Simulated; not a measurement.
## Charge state 0 of V_N in AlN (F-43m)

Wanted: the geometry of V_N at charge 0 in AlN (F-43m), and the states that it brings. We take a cell of 54 host atoms with 1 N taken out.

Method: plane-wave PAW DFT, r2SCAN; relaxation and single points of a defect supercell.

**1. The starting structure**

The cell holds 53 atoms: 27 Al and 26 N. Cell: a = 9.270 Å, b = 9.270 Å, c = 9.270 Å, α = 60.0°, β = 60.0°, γ = 60.0°. It derives from AlN (space group F-43m). Nearest the centre at fractional (0.417, 0.417, 0.417): Al27 at 1.89 Å, Al44 at 1.89 Å, Al28 at 1.89 Å, Al32 at 1.89 Å, N16 at 3.09 Å, N26 at 3.09 Å, N45 at 3.09 Å, N12 at 3.09 Å.

Structure file:

```xyz
53
Lattice="0.0000 6.5546 6.5546 6.5546 0.0000 6.5546 6.5546 6.5546 0.0000" Properties=species:S:1:pos:R:3 pbc="T T T"
Al    0.0000    0.0000    0.0000
N     1.0924    1.0924    1.0924
Al    2.1849    2.1849    0.0000
N     3.2773    3.2773    1.0924
Al    4.3698    4.3698    0.0000
N     5.4622    5.4622    1.0924
Al    2.1849    0.0000    2.1849
N     3.2773    1.0924    3.2773
Al    4.3698    2.1849    2.1849
N     5.4622    3.2773    3.2773
Al    6.5546    4.3698    2.1849
N     7.6471    5.4622    3.2773
Al    4.3698    0.0000    4.3698
N     5.4622    1.0924    5.4622
Al    6.5546    2.1849    4.3698
N     7.6471    3.2773    5.4622
Al    8.7395    4.3698    4.3698
N     9.8320    5.4622    5.4622
Al    0.0000    2.1849    2.1849
N     1.0924    3.2773    3.2773
Al    2.1849    4.3698    2.1849
N     3.2773    5.4622    3.2773
Al    4.3698    6.5546    2.1849
N     5.4622    7.6471    3.2773
Al    2.1849    2.1849    4.3698
N     3.2773    3.2773    5.4622
Al    4.3698    4.3698    4.3698
Al    6.5546    6.5546    4.3698
N     7.6471    7.6471    5.4622
Al    4.3698    2.1849    6.5546
N     5.4622    3.2773    7.6471
Al    6.5546    4.3698    6.5546
N     7.6471    5.4622    7.6471
Al    8.7395    6.5546    6.5546
N     9.8320    7.6471    7.6471
Al    0.0000    4.3698    4.3698
N     1.0924    5.4622    5.4622
Al    2.1849    6.5546    4.3698
N     3.2773    7.6471    5.4622
Al    4.3698    8.7395    4.3698
N     5.4622    9.8320    5.4622
Al    2.1849    4.3698    6.5546
N     3.2773    5.4622    7.6471
Al    4.3698    6.5546    6.5546
N     5.4622    7.6471    7.6471
Al    6.5546    8.7395    6.5546
N     7.6471    9.8320    7.6471
Al    4.3698    4.3698    8.7395
N     5.4622    5.4622    9.8320
Al    6.5546    6.5546    8.7395
N     7.6471    7.6471    9.8320
Al    8.7395    8.7395    8.7395
N     9.8320    9.8320    9.8320
```

The host's dielectric constants go in as inputs: 4.64 for the electrons alone, 8.52 with the ions, computed on the host (DFPT, PBEsol, on the r2SCAN cell), and a cell off the functional's own equilibrium shifts the ionic part.

The cell's shortest repeat is 9.3 Å.

The total moment is held at 1 μB.

**2. Geometry, r2SCAN**

Random displacements of about 0.05 Å break the site symmetry at the start, so that the relaxation can reach a distorted minimum if there is one. Forces are taken at one point at (¼, ¼, ¼). The electron count is odd, so at least one spin is unpaired; this run locks the moment at 1 μB.

The input, q0_M1.relax/input.yaml:

```yaml
crystal:
  lattice:
    - [0.0, 2.18487925, 2.18487925]
    - [2.18487925, 0.0, 2.18487925]
    - [2.18487925, 2.18487925, 0.0]
  atoms:
    - { symbol: Al, position: [0.0, 0.0, 0.0] }
    - { symbol: "N", position: [0.25, 0.25, 0.25] }
  supercell: [3, 3, 3]
  defects: [{ vacancy: 27 }]
basis:
  ecutwfc: 500
  xc_grid: 2
hamiltonian:
  xc: r2scan
kpoints:
  mp_grid: { grid: [1, 1, 1], shift: [0.25, 0.25, 0.25] }
magnetization:
  spin_polarized: true
  initial_magnetization: 1
  spin_locking: { lock_magnetization: hard }
scf:
  occupations: { method: fixed }
  max_iter: 60
output:
  forces: true
  charged_corrections: { epsilon: 4.64, static_epsilon: 8.52 }
relax:
  f_tol: 0.02
  max_steps: 80
  random_displacement: { amplitude: 0.05, seed: 1736 }
checkpoint:
  write: "../q0_M1.relax.run"
  compress: false
  write_wavefunctions: true
  write_every: 100000
```

The run is started by

```
$ dft run input.yaml --threads 4 --pin off --max-ram 7536MiB --backend cpu --events-out ev --progress --plain --runs-dir out
```

Numbers of over 12 decimals in the logs are rounded to 6 here.

Log:

```text
[... repeated set-up lines and file paths are left out, and long positions are rounded to six places ...]
Warning: This run holds its total moment fixed (magnetization.spin_locking.lock_magnetization: hard) and mixes its density by anderson or broyden (scf.mixing.algorithm, typed or taken by auto). [...]
Engine: dft, aarch64-unknown-linux-gnu
Pseudopotentials: kind: paw
Pseudopotential: Al, paw, valence charge 3, recommended cutoff 500 eV (meta_gga), Al.paw
Pseudopotential: N, paw, valence charge 5, recommended cutoff 500 eV (meta_gga), N.paw
Functional definition: r2SCAN
  parameter k0 = 0.174
  parameter k1 = 0.065
  parameter a1 = 4.9479
  exchange = r2scan_x(k0 = k0, k1 = k1, a1 = a1)
  correlation = r2scan_c
Crystal: 53 atoms, lattice volume = 563.217 Å³
Basis set: ecut = 500 eV, 14331 PW (Γ), exchange–correlation on 144×144×144 points (8 copies of the dense FFT grid, shifted against one another)
Bands: 159, of which v1, the nominal top of the filled ones, is band 106 counted from 1 (105 counted from 0)
Symmetry: 1 space group operations
k-points: 1
Non-local potential: Al, projectors of the file, l = 0: 2, l = 1: 2, l = 2: 1
Non-local potential: N, projectors of the file, l = 0: 2, l = 1: 2, l = 2: 1
PAW form: soft (Blöchl's): semilocal exchange-correlation on the pseudo side does not see the compensation charge
PAW frozen core: Al, regenerated for the run's functional (the file was generated under x = pbe(κ = 0.804, μ = 0.219515), c = pbe(β = 0.066725))
PAW frozen core: N, regenerated for the run's functional (the file was generated under x = pbe(κ = 0.804, μ = 0.219515), c = pbe(β = 0.066725))
PAW one-centre angular grid: Al, 302 points (default); XC on 160 Gauss nodes
PAW one-centre angular grid: N, 302 points (default); XC on 160 Gauss nodes
Initial density: superposition of atomic densities (chi_scale 0.1, normalization cell, long waves kept (reshape's long-wave potential 0.18 eV rms))
Starting moments: Σ|m| = 1 μB on 53 of 53 sites
Initial wavefunctions: pseudopotential atomic-orbital guess
Functional: x = r2scan, c = r2scan; τ floored in thin density (d = 2e-4 eV/Å³)
SCF iter   1: F=—  HF=-24700.128839 eV  |F-HF|=—  |Δ(HF+E_count)|=         —  Δρ=6.70e-2 (↑6.62e-2 ↓6.70e-2)  dr2=1.25e2  dr2_τ=3.80e0  dr2_m=3.14e-2  M=1.000 μB ∫|m|=1.002 μB  β_m=1.20  ethr=3.10e-3  ⟨swp⟩=4.0  Hψ=1040  notcnv=0  defer=100
preconditioner: auto → Resta (q_TF=auto, 2.316 Å⁻¹)  ε∞=3.3  [insulator: Δε(μ)=0.318 eV  Ē_g=15.076 eV  n_scr=112 (ndim 8)  ℏωp=22.7 eV  f_vac=0.000  ε∞_Penn≈3.3]
spin=Collinear: Resta preconditioning applied to the charge; magnetization (m = ρ↑ − ρ↓) channel mixes plain (no charge-response kernel on spin).
SCF iter   2: F=—  HF=-24676.213918 eV  |F-HF|=—  |Δ(HF+E_count)|=    2.39e1  Δρ=3.43e-2 (↑3.43e-2 ↓3.41e-2)  dr2=3.31e1  dr2_τ=3.13e-1  dr2_m=4.55e-3  M=1.000 μB ∫|m|=1.108 μB  β_m=1.20  ethr=3.10e-3  ⟨swp⟩=3.0  Hψ=561  notcnv=0  defer=102  κ⁻¹=1.0e0(r=1)
SCF iter   3: F=—  HF=-24672.434974 eV  |F-HF|=—  |Δ(HF+E_count)|=    3.78e0  Δρ=1.75e-2 (↑1.75e-2 ↓1.75e-2)  dr2=4.40e0  dr2_τ=4.66e-2  dr2_m=5.73e-4  M=1.000 μB ∫|m|=1.216 μB  β_m=1.20  ethr=3.10e-3  ⟨swp⟩=3.0  Hψ=558  notcnv=0  defer=102  κ⁻¹=6.3e-2(r=2)
SCF iter   4: F=—  HF=-24672.945636 eV  |F-HF|=—  |Δ(HF+E_count)|=   5.11e-1  Δρ=1.16e-2 (↑1.16e-2 ↓1.16e-2)  dr2=1.58e0  dr2_τ=2.31e-2  dr2_m=8.17e-5  M=1.000 μB ∫|m|=1.211 μB  β_m=1.20  ethr=2.09e-3  ⟨swp⟩=2.0  Hψ=282  notcnv=0  defer=103  κ⁻¹=6.0e-3(r=3)
SCF iter   5: F=—  HF=-24673.129719 eV  |F-HF|=—  |Δ(HF+E_count)|=   1.84e-1  Δρ=1.33e-3 (↑1.30e-3 ↓1.33e-3)  dr2=2.48e-2  dr2_τ=6.17e-4  dr2_m=2.50e-4  M=1.000 μB ∫|m|=1.175 μB  β_m=1.20  ethr=7.47e-4  ⟨swp⟩=2.0  Hψ=229  notcnv=0  defer=103  κ⁻¹=6.2e-5(r=4)
SCF iter   6: F=—  HF=-24673.135937 eV  |F-HF|=—  |Δ(HF+E_count)|=   6.22e-3  Δρ=7.37e-4 (↑7.25e-4 ↓7.37e-4)  dr2=8.18e-3  dr2_τ=1.24e-4  dr2_m=6.24e-5  M=1.000 μB ∫|m|=1.164 μB  β_m=1.20  ethr=1.18e-5  ⟨swp⟩=3.0  Hψ=468  notcnv=0  defer=103  κ⁻¹=2.2e-5(r=5)
SCF iter   7: F=—  HF=-24673.137583 eV  |F-HF|=—  |Δ(HF+E_count)|=   1.65e-3  Δρ=3.24e-4 (↑3.24e-4 ↓3.18e-4)  dr2=1.85e-3  dr2_τ=1.59e-5  dr2_m=1.25e-5  M=1.000 μB ∫|m|=1.158 μB  β_m=1.20  ethr=3.88e-6  ⟨swp⟩=2.5  Hψ=435  notcnv=0  defer=103  κ⁻¹=1.1e-5(r=6)
SCF iter   8: F=—  HF=-24673.138074 eV  |F-HF|=—  |Δ(HF+E_count)|=   4.91e-4  Δρ=1.54e-4 (↑1.41e-4 ↓1.54e-4)  dr2=5.02e-4  dr2_τ=2.58e-6  dr2_m=5.05e-6  M=1.000 μB ∫|m|=1.156 μB  β_m=1.20  ethr=8.77e-7  ⟨swp⟩=2.0  Hψ=385  notcnv=0  defer=103  κ⁻¹=3.2e-6(r=7)
SCF iter   9: F=—  HF=-24673.138272 eV  |F-HF|=—  |Δ(HF+E_count)|=   1.98e-4  Δρ=6.25e-5 (↑5.77e-5 ↓6.25e-5)  dr2=7.27e-5  dr2_τ=1.24e-6  dr2_m=2.51e-6  M=1.000 μB ∫|m|=1.157 μB  β_m=1.20  ethr=2.38e-7  ⟨swp⟩=2.0  Hψ=385  notcnv=0  defer=103  κ⁻¹=7.5e-7(r=8)
SCF iter  10: F=—  HF=-24673.138324 eV  |F-HF|=—  |Δ(HF+E_count)|=   5.18e-5  Δρ=3.97e-5 (↑3.97e-5 ↓2.76e-5)  dr2=2.51e-5  dr2_τ=1.99e-7  dr2_m=1.38e-6  M=1.000 μB ∫|m|=1.158 μB  β_m=1.20  ethr=3.44e-8  ⟨swp⟩=3.0  Hψ=410  notcnv=0  defer=103  κ⁻¹=4.0e-7(r=8)
SCF iter  11: F=—  HF=-24673.138339 eV  |F-HF|=—  |Δ(HF+E_count)|=   1.45e-5  Δρ=3.13e-5 (↑3.13e-5 ↓2.10e-5)  dr2=1.94e-5  dr2_τ=1.11e-7  dr2_m=4.90e-7  M=1.000 μB ∫|m|=1.158 μB  β_m=1.20  ethr=4.74e-9  ⟨swp⟩=4.0  Hψ=907  notcnv=0  κ⁻¹=8.8e-7(r=8)
SCF iter  12: F=—  HF=-24673.138343 eV  |F-HF|=—  |Δ(HF+E_count)|=   4.26e-6  Δρ=2.04e-5 (↑2.04e-5 ↓1.63e-5)  dr2=1.05e-5  dr2_τ=3.96e-8  dr2_m=9.98e-8  M=1.000 μB ∫|m|=1.158 μB  β_m=1.20  ethr=9.21e-9  ⟨swp⟩=3.0  Hψ=385  notcnv=0  defer=103  κ⁻¹=4.7e-7(r=8)
SCF iter  13: F=—  HF=-24673.138344 eV  |F-HF|=—  |Δ(HF+E_count)|=   6.01e-7  Δρ=6.85e-6 (↑6.85e-6 ↓6.85e-6)  dr2=7.47e-7  dr2_τ=8.94e-9  dr2_m=9.21e-8  M=1.000 μB ∫|m|=1.159 μB  β_m=1.20  ethr=4.74e-9  ⟨swp⟩=4.0  Hψ=752  notcnv=0  κ⁻¹=2.3e-5(r=8)
SCF iter  14: F=—  HF=-24673.138344 eV  |F-HF|=—  |Δ(HF+E_count)|=   8.17e-7  Δρ=5.08e-6 (↑5.08e-6 ↓3.71e-6)  dr2=4.19e-7  dr2_τ=3.07e-9  dr2_m=2.70e-8  M=1.000 μB ∫|m|=1.158 μB  β_m=1.20  ethr=3.54e-10  ⟨swp⟩=3.5  Hψ=697  notcnv=0  κ⁻¹=2.5e-5(r=8)
SCF iter  15: F=-24673.138345 eV  HF=-24673.138345 eV  |F-HF|=1.98e-8  |Δ(HF+E_count)|=   1.88e-7  Δρ=2.60e-6 (↑2.60e-6 ↓2.52e-6)  dr2=9.70e-8  dr2_τ=1.61e-9  dr2_m=4.63e-9  M=1.000 μB ∫|m|=1.158 μB  ethr=1.99e-10  ⟨swp⟩=3.0  Hψ=696  notcnv=0
SCF 1 converged in 15 iterations: F = -24673.138345 eV  dr2 = 9.70e-8
  greatest PAW one-centre occupation: 0.801 electrons in one spin orbital (limit 2), on the N atom at site 21 (counted from 0), in its partial waves of l = 0
[...]
relax step   6: F+E_penalty+E_count = -24674.74851955 eV  Δ(F+E_penalty+E_count) = -2.128e-3 eV  max|allowed force component| = 3.038e-2 eV/Å  Δτ_max = 0.0080 Å  (9 SCF iters, accepted)
SCF iter   1: F=—  HF=-24674.749442 eV  |F-HF|=—  |Δ(HF+E_count)|=         —  Δρ=2.22e-4 (↑2.22e-4 ↓1.26e-4)  dr2=7.22e-4  dr2_τ=3.32e-4  dr2_m=5.05e-5  M=1.000 μB ∫|m|=1.194 μB  β_m=1.20  ethr=2.63e-6  ⟨swp⟩=5.0  Hψ=635  notcnv=0  defer=103
SCF iter   2: F=—  HF=-24674.749651 eV  |F-HF|=—  |Δ(HF+E_count)|=   2.09e-4  Δρ=1.66e-4 (↑1.66e-4 ↓1.09e-4)  dr2=7.16e-4  dr2_τ=9.35e-7  dr2_m=8.37e-6  M=1.000 μB ∫|m|=1.194 μB  β_m=1.20  ethr=3.42e-7  ⟨swp⟩=2.0  Hψ=497  notcnv=0  defer=102  κ⁻¹=1.0e0(r=1)
SCF iter   3: F=—  HF=-24674.749589 eV  |F-HF|=—  |Δ(HF+E_count)|=   6.19e-5  Δρ=1.19e-4 (↑1.19e-4 ↓1.00e-4)  dr2=4.82e-4  dr2_τ=5.73e-7  dr2_m=8.99e-7  M=1.000 μB ∫|m|=1.194 μB  β_m=1.20  ethr=3.39e-7  ⟨swp⟩=2.0  Hψ=381  notcnv=0  defer=97  κ⁻¹=7.9e-2(r=2)
SCF iter   4: F=—  HF=-24674.749495 eV  |F-HF|=—  |Δ(HF+E_count)|=   9.42e-5  Δρ=4.85e-5 (↑4.51e-5 ↓4.85e-5)  dr2=2.92e-5  dr2_τ=2.57e-7  dr2_m=6.02e-6  M=1.000 μB ∫|m|=1.195 μB  β_m=1.20  ethr=2.28e-7  ⟨swp⟩=2.0  Hψ=384  notcnv=0  defer=99  κ⁻¹=7.8e-3(r=3)
SCF iter   5: F=—  HF=-24674.749322 eV  |F-HF|=—  |Δ(HF+E_count)|=   1.72e-4  Δρ=2.02e-5 (↑1.88e-5 ↓2.02e-5)  dr2=1.13e-5  dr2_τ=4.58e-8  dr2_m=1.35e-7  M=1.000 μB ∫|m|=1.194 μB  β_m=1.20  ethr=1.38e-8  ⟨swp⟩=3.0  Hψ=478  notcnv=0  defer=98  κ⁻¹=1.4e-3(r=4)
SCF iter   6: F=—  HF=-24674.749323 eV  |F-HF|=—  |Δ(HF+E_count)|=   1.09e-6  Δρ=6.74e-6 (↑6.74e-6 ↓6.74e-6)  dr2=7.78e-7  dr2_τ=7.81e-9  dr2_m=2.64e-8  M=1.000 μB ∫|m|=1.194 μB  β_m=1.20  ethr=5.37e-9  ⟨swp⟩=2.0  Hψ=381  notcnv=0  defer=99  κ⁻¹=2.5e-4(r=5)
SCF iter   7: F=—  HF=-24674.749323 eV  |F-HF|=—  |Δ(HF+E_count)|=   2.69e-7  Δρ=4.04e-6 (↑4.04e-6 ↓3.65e-6)  dr2=2.37e-7  dr2_τ=1.83e-9  dr2_m=3.33e-9  M=1.000 μB ∫|m|=1.194 μB  β_m=1.20  ethr=3.69e-10  ⟨swp⟩=2.0  Hψ=381  notcnv=0  defer=99  κ⁻¹=1.9e-4(r=6)
SCF iter   8: F=—  HF=-24674.749324 eV  |F-HF|=—  |Δ(HF+E_count)|=   1.18e-7  Δρ=1.68e-6 (↑1.68e-6 ↓1.63e-6)  dr2=5.33e-8  dr2_τ=3.50e-10  dr2_m=1.17e-9  M=1.000 μB ∫|m|=1.194 μB  β_m=1.20  ethr=4.74e-11  ⟨swp⟩=4.0  Hψ=748  notcnv=0  κ⁻¹=2.1e-5(r=7)
SCF iter   9: F=-24674.749324 eV  HF=-24674.749324 eV  |F-HF|=2.15e-9  |Δ(HF+E_count)|=   3.01e-8  Δρ=5.84e-7 (↑5.84e-7 ↓5.61e-7)  dr2=7.38e-9  dr2_τ=5.10e-11  dr2_m=1.58e-10  M=1.000 μB ∫|m|=1.194 μB  ethr=2.53e-11  ⟨swp⟩=3.0  Hψ=696  notcnv=0
SCF 7 converged in 9 iterations: F = -24674.749324 eV  dr2 = 7.38e-9
relax step   7: F+E_penalty+E_count = -24674.74932362 eV  Δ(F+E_penalty+E_count) = -8.041e-4 eV  max|allowed force component| = 1.504e-2 eV/Å  Δτ_max = 0.0056 Å  (9 SCF iters, accepted)
NSCF: frozen V_eff on 1 k-points
the band table was solved once a step of the walk had ended and its energy, with any forces and stress, was formed, with the checks that follow a solve (1903 applications of the Hamiltonian). They found nothing against the state; [...]
iter 1 solved again at ethr=3.49e-12 eV; its pass at ethr=3.10e-3 eV (dr2=7.37e-9 eV) is discarded
SCF iter   1: F=—  HF=-24674.749324 eV  |F-HF|=—  |Δ(HF+E_count)|=         —  Δρ=5.84e-7 (↑5.84e-7 ↓5.61e-7)  dr2=7.36e-9  dr2_τ=5.09e-11  dr2_m=1.58e-10  M=1.000 μB ∫|m|=1.194 μB  β_m=1.20  ethr=3.49e-12  ⟨swp⟩=1.0  Hψ=884  notcnv=0
SCF iter   2: F=-24674.749324 eV  HF=-24674.749324 eV  |F-HF|=5.71e-10  |Δ(HF+E_count)|=   2.88e-9  Δρ=4.35e-7 (↑4.35e-7 ↓4.07e-7)  dr2=4.95e-9  dr2_τ=2.18e-11  dr2_m=2.25e-11  M=1.000 μB ∫|m|=1.194 μB  ethr=3.49e-12  ⟨swp⟩=3.0  Hψ=539  notcnv=0
SCF 8 converged in 2 iterations: F = -24674.749324 eV  dr2 = 4.95e-9
NSCF: frozen V_eff on 1 k-points
the band table was solved once a step of the walk had ended and its energy, with any forces and stress, was formed, with the checks that follow a solve (1272 applications of the Hamiltonian). They found nothing against the state; [...]
SCF converged after 2 iterations
Stability not checked: this state was not tested for a lower state beside it, because the mixer in use, unlike msr1, does not test its closes by its own steps (another_mixer; see scf.mixing.algorithm and scf.lower_state_search)
Magnetization: 1.0000 μB (106.0000 up, 105.0000 down)
Absolute magnetization: 1.2027 μB (∫|ρ↑−ρ↓|, with the PAW one-centre terms)
Spin contamination: 0.0181 ħ² per cell (⟨S²⟩ above its minimum at these occupations)
Per-site moments (μB) at R_I (Å): [(0.000614919, 0.778783), (0.000377465, 0.778730), (0.00117585, 0.778006), [... 50 left out ...]
Free energy (F): -24674.749324 eV
Harris-Foulkes:  -24674.749324 eV  (|F-HF|=5.71e-10)
Internal energy: -24674.749324 eV  (E = F + TS)
E sigma→0 (E₀):  -24674.749324 eV
Fermi energy:    10.074642 (↑ 10.074642, ↓ 6.920232) eV
--- Per-component energies (eV) ---
  E_band       = 295.971857
  E_kinetic    = 4201.220231
  E_local      = -6049.800605  (includes V_loc(G=0)·N_el)
  E_nonlocal   = 1419.587018
  E_hartree    = 2149.699458
  E_xc         = -2605.157584
  E_vxc        = -3126.586658  (∫ρ·V_xc dr)
  E_paw        = -16137.398281  (= ΣΔE_a)
  E_vpaw       = -615.242554  (= ΣTr[D̂ρ^β])
  E_aug_tail   = 0.000430  (compensation charges beyond the density's cutoff)
  E_vtau       = 167.395066  (kinetic-family band-sum trace: ∫τ·v_τ [+ j·A + Jᵃ·Aᵃ] dr)
  E_ewald      = -7650.508393
  E_core_change = -2.391597  (= ΣΔE_core)
  E_smearing   = -0.000000  (= −TS)
  E_closure    = -0.000000  (closes the sum)
  Σ components = -24674.749324   (vs F -24674.749324, Δ=0.00e0)
--- Forces (eV/Å), atoms counted from 1 ---
  atom   1  Al    -0.00610327     0.00325678    -0.00103720
  atom   2  N      0.00535052     0.00001265     0.00477340
  [... 13 atoms left out ...]
  atom  16  N      0.00235634    -0.01324202     0.00624427
  [... 7 atoms left out ...]
  atom  24  N     -0.00637297     0.00684343    -0.00266858
  [... 1 atom left out ...]
  atom  26  N     -0.00233237     0.01051761     0.00510668
  atom  27  Al     0.00665850    -0.00133871    -0.00287065
  atom  28  Al     0.01578800    -0.01263794     0.00724318
  atom  29  N      0.00272306     0.01034074     0.00341371
  [... 1 atom left out ...]
  atom  31  N     -0.00233144    -0.00181481    -0.00068990
  atom  32  Al     0.01365939     0.00135616    -0.00350260
  atom  33  N      0.00876131    -0.00252230     0.00698219
  [... 10 atoms left out ...]
  atom  44  Al    -0.00489169     0.01018800     0.00945421
  [... 9 atoms left out ...]
  max |Σ_I F_I| component: 7.14e-2 eV/Å
--- Band table (eV) ---
  k-point 0 ↑: bands = ["-9.0023", "-8.2768", "-7.9127", "-7.8794", [... 151 left out ...] "17.7155", "18.1043", "18.1979", "18.2103"]
  k-point 0 ↓: bands = ["-8.9849", "-8.2582", "-7.8881", "-7.8612", [... 151 left out ...] "17.7597", "18.2038", "18.2296", "18.2513"]
--- Relaxed structure (7 steps of the walk, 7 accepted, 0 SCFs on fresh bases) ---
  F+E_penalty+E_count = -24674.74932362 eV   max|allowed force component| = 1.504e-2 eV/Å
  atoms:
    - { symbol: Al, position: [-0.000454, 0.000493, -0.000303] }
    - { symbol: N, position: [0.083146, 0.084044, 0.083365] }
    [... 13 atoms left out ...]
    - { symbol: N, position: [0.081534, 0.751217, 0.415915] }
    [... 7 atoms left out ...]
    - { symbol: N, position: [0.415995, 0.089587, 0.746723] }
    [... 1 atom left out ...]
    - { symbol: N, position: [0.416428, 0.419081, 0.078408] }
    - { symbol: Al, position: [0.344197, 0.327037, 0.326343] }
    - { symbol: Al, position: [0.330535, 0.344588, 0.665513] }
    - { symbol: N, position: [0.419065, 0.417151, 0.752733] }
    [... 1 atom left out ...]
    - { symbol: N, position: [0.416030, 0.747369, 0.088903] }
    - { symbol: Al, position: [0.330550, 0.666034, 0.344029] }
    - { symbol: N, position: [0.419121, 0.753444, 0.416382] }
    [... 10 atoms left out ...]
    - { symbol: Al, position: [0.662616, 0.330394, 0.329756] }
    [... 9 atoms left out ...]
```

Wall time 2.5 min (4 threads of Arm Neoverse V1, shared host); peak memory 1.8 GiB.

Step by step:

```csv
step,energy less that of the first step (eV),largest force component (eV/Å)
1,0.0000,1.7683
2,-1.1415,1.1354
3,-1.4159,1.0972
4,-1.5985,0.1372
5,-1.6080,0.0667
6,-1.6102,0.0304
7,-1.6110,0.0150
```

The atoms that moved most (Å, from the sites as typed, ahead of the random displacement, the mean shift of all atoms taken out):

```csv
atom,dx,dy,dz,length
Al27,-0.089,0.025,0.025,0.096
Al32,0.064,0.051,-0.028,0.086
Al28,0.064,-0.027,0.050,0.086
Al44,-0.045,-0.051,-0.051,0.085
N10,-0.026,0.027,0.027,0.046
N31,0.017,0.032,-0.027,0.045
N24,0.017,-0.027,0.031,0.045
N45,-0.015,-0.028,-0.028,0.042
```

The largest force component ends at 0.0150 eV/Å, within the tolerance of 0.02 eV/Å. The energy fell by 1.61 eV, counted from the randomly displaced start.

Neighbours of the ideal centre at the end:

```csv
atom,distance (Å)
Al44,1.863
Al28,1.886
Al32,1.889
Al27,1.913
N24,3.046
N10,3.047
N31,3.052
N45,3.055
N12,3.101
N16,3.104
N39,3.104
N43,3.107
```

(Part 1 of 2 ends here.)

[Logs are printed without paths, hosts, clocks, repeated set-up lines and the standing remarks that a program may print on its own settings, such as how far it seeks lower states.]

[Hosts, paths, dates, database ids (printed as entryN), source tags and the programs' standing remarks are cut or masked in the printed files.]

[A defect's name tells the site on which it was built; relaxed atoms can leave that site.]

[For some hosts the program warned that the k-mesh of the response run may be too coarse for force constants and the static dielectric constant; such warnings are not shown here.]
